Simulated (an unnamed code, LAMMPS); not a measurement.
**Glassy 85GeO2-15Li2O (mol %) (78 atoms), the geometry as built**

78 atoms (22 Ge, 8 Li, 48 O) placed at random at 3.6 g/cm³, melted at 4000 K for 10 ps at fixed volume with the Morse and Coulomb pair potential with partial charges (Pedone, Malavasi, Menziani, Cormack and Segre, J. Phys. Chem. B 110, 11780 (2006)). Quenched from 4000 K to 300 K at 10 K/ps and fixed volume, held 10 ps at zero pressure.

Geometry: the geometry as built. Computed with the unnamed code: Kohn-Sham DFT, PBE, PAW (set soft_2), plane waves; cutoff 420 eV, Γ point, fixed occupations; density 3.61 g/cm³.

Cell vectors (Å):

```
10.364 0.000 0.000
0.000 10.364 0.000
0.000 0.000 10.364
```

Positions (Å):

```
1 Ge 10.239 10.186 3.545
2 Ge 6.689 6.654 4.578
3 Ge 2.895 10.287 6.862
4 Ge 3.400 1.046 9.870
5 Ge 6.108 0.582 1.693
6 Ge 3.024 8.530 1.114
7 Ge 3.219 3.130 7.195
8 Ge 5.494 3.473 4.763
9 Ge 5.459 4.036 9.316
10 Ge 3.880 3.750 2.001
11 Ge 5.605 7.205 9.602
12 Ge 8.397 2.384 8.700
13 Ge 0.856 3.068 0.001
14 Ge 7.826 1.097 5.709
15 Ge 8.588 2.939 2.198
16 Ge 8.832 10.056 0.386
17 Ge 0.218 8.606 8.281
18 Ge 7.876 6.201 1.592
19 Ge 4.460 9.151 4.018
20 Ge 7.398 8.587 7.085
21 Ge 2.059 5.446 3.990
22 Ge 0.714 6.203 1.080
23 Li 2.526 1.063 2.170
24 Li 2.030 2.116 4.788
25 Li 9.475 7.126 3.898
26 Li 0.733 2.794 3.002
27 Li 1.606 8.256 5.328
28 Li 10.342 3.209 5.336
29 Li 2.173 6.321 7.105
30 Li 0.516 5.037 8.357
31 O 8.372 0.987 9.674
32 O 1.475 9.305 7.235
33 O 1.784 7.460 0.774
34 O 9.888 3.204 9.136
35 O 9.074 8.793 7.504
36 O 4.835 4.048 0.608
37 O 7.024 10.086 6.415
38 O 6.372 8.123 8.398
39 O 1.956 2.008 9.546
40 O 2.527 6.566 5.221
41 O 9.524 10.188 1.928
42 O 4.290 3.028 8.553
43 O 3.359 8.828 2.801
44 O 5.396 10.305 3.124
45 O 6.988 3.342 8.855
46 O 0.251 8.696 4.098
47 O 4.274 3.580 5.912
48 O 2.649 10.212 0.533
49 O 10.159 9.379 9.729
50 O 3.746 0.120 8.375
51 O 2.525 2.853 1.558
52 O 3.620 9.733 5.425
53 O 7.288 1.814 1.916
54 O 1.999 4.246 7.513
55 O 8.894 0.452 4.563
56 O 4.834 3.051 3.232
57 O 7.183 9.684 0.991
58 O 4.329 8.023 0.112
59 O 7.733 6.713 3.197
60 O 1.220 0.873 3.573
61 O 6.227 5.008 4.552
62 O 3.352 5.174 2.822
63 O 9.194 3.166 3.754
64 O 8.024 4.506 1.563
65 O 6.618 6.684 0.449
66 O 5.477 7.846 4.311
67 O 0.901 5.959 2.887
68 O 5.163 5.722 8.866
69 O 7.384 7.301 5.970
70 O 2.633 1.610 6.543
71 O 9.454 6.635 1.072
72 O 1.087 4.776 0.282
73 O 8.595 1.919 7.044
74 O 6.585 2.228 5.207
75 O 10.041 2.606 1.320
76 O 1.588 3.910 4.525
77 O 0.552 6.982 8.367
78 O 4.860 1.073 0.541
```

Q: Give the force and the charge of every atom.

Columns: atom, q, fx, fy, fz (forces in eV/Å, q the Löwdin charge in e).

```
1 1.54 -1.056 1.843 -0.606
2 1.67 -2.209 -0.394 -0.505
3 1.61 -0.527 0.724 2.461
4 1.57 1.066 -0.740 -0.150
5 1.62 1.040 -0.512 -1.358
6 1.65 1.049 2.055 -0.370
7 1.58 -0.902 1.411 -0.068
8 1.66 0.527 -0.526 -0.503
9 1.64 -0.293 0.808 1.857
10 1.59 -0.273 1.713 -0.109
11 1.68 -1.283 0.865 0.496
12 1.64 1.318 -0.521 0.503
13 1.57 -1.502 -0.343 1.942
14 1.63 -0.447 0.583 -0.283
15 1.55 -1.220 1.262 0.673
16 1.60 0.074 0.225 -0.724
17 1.60 -0.520 -0.431 -0.039
18 1.65 -0.925 -1.333 -2.762
19 1.67 1.145 0.357 0.033
20 1.67 1.743 0.234 1.453
21 1.53 2.473 -0.031 1.532
22 1.66 0.512 -0.580 3.556
23 0.79 -0.386 -0.446 0.055
24 0.79 0.541 -0.182 -0.174
25 0.82 1.167 0.509 -0.302
26 0.77 -0.058 0.242 -0.159
27 0.79 -0.192 -0.218 -0.578
28 0.82 -0.558 0.518 -0.458
29 0.80 -0.003 -0.618 -0.177
30 0.80 -0.011 0.044 0.313
31 -0.77 -0.638 -0.315 0.176
32 -0.79 0.826 0.268 -1.452
33 -0.73 -0.272 0.551 -1.084
34 -0.80 0.508 1.305 -1.094
35 -0.79 -1.739 0.269 -1.525
36 -0.77 1.524 0.494 -1.101
37 -0.77 -2.160 0.870 -0.391
38 -0.76 -0.028 1.169 -0.507
39 -0.70 -0.026 -0.309 -1.227
40 -0.97 -0.636 0.871 0.732
41 -0.77 0.928 0.049 0.589
42 -0.74 0.074 -1.867 0.723
43 -0.76 -2.654 -1.028 -1.391
44 -0.76 0.574 1.192 0.829
45 -0.75 -0.774 1.169 0.117
46 -0.97 0.231 -3.651 1.264
47 -0.78 -0.414 0.861 0.256
48 -0.80 -1.430 -1.698 1.654
49 -0.74 -0.282 1.042 2.877
50 -0.74 0.990 -0.295 0.491
51 -0.89 -2.137 -2.103 -0.215
52 -0.76 0.154 -0.667 -0.521
53 -0.76 -0.197 0.653 0.171
54 -0.95 -0.961 1.145 0.201
55 -0.77 0.145 -0.076 -0.266
56 -0.78 0.870 -2.211 0.258
57 -0.75 -0.799 -1.134 -0.465
58 -0.77 0.765 -0.034 -0.829
59 -0.81 1.125 1.576 1.637
60 -1.01 1.303 1.939 0.164
61 -0.76 0.686 0.788 0.237
62 -0.80 1.249 1.462 -0.598
63 -0.94 0.673 0.000 1.506
64 -0.79 -0.810 -1.295 -0.560
65 -0.77 2.887 -1.021 3.082
66 -0.77 -0.176 -0.792 0.221
67 -0.82 -3.555 1.476 -2.244
68 -0.76 -0.626 -1.400 -1.685
69 -0.77 1.527 -1.742 0.076
70 -0.81 -1.371 0.043 -1.254
71 -0.77 -1.109 2.157 -0.993
72 -0.77 0.944 -0.543 -2.048
73 -0.78 1.187 0.693 -0.633
74 -0.77 0.422 -0.799 0.158
75 -0.81 2.429 -0.827 -1.049
76 -1.03 -1.243 -2.860 0.826
77 -0.95 1.419 -2.814 -0.279
78 -0.76 0.310 0.920 -0.382
```

The quench rate of 10 K/ps is many orders above laboratory rates, so the cell is likely richer in defects and strain than a real sample. The force components of 1.2 eV/Å r.m.s. hold both thermal displacement and the mismatch between the potential that made the cell and DFT. The network of bonds at the start is that of the classical potential that made the cell, and needn't be the one that DFT or experiment would give. Only the Γ point is sampled, in a cell whose shortest periodic width is 10 Å. The Löwdin charges lack the electrons that the projection spills, 0.044 e an atom on average.

The r.m.s. force component is 1.17 eV/Å; the longest force, 4.46 eV/Å, acts on O67.

Run time: 40 s on 4 threads of Arm Neoverse N1, shared host (unnamed code, SCF and DOS, PBE, Li4Ge11O24, 78 atoms, k-mesh 1×1×1, cutoff 420 eV).

[Logs are printed without paths, hosts, clocks, repeated set-up lines and the standing remarks that a program may print on its own settings, such as how far it seeks lower states.]

[Hosts, paths, dates, database ids (printed as entryN), source tags and the programs' standing remarks are cut or masked in the printed files.]
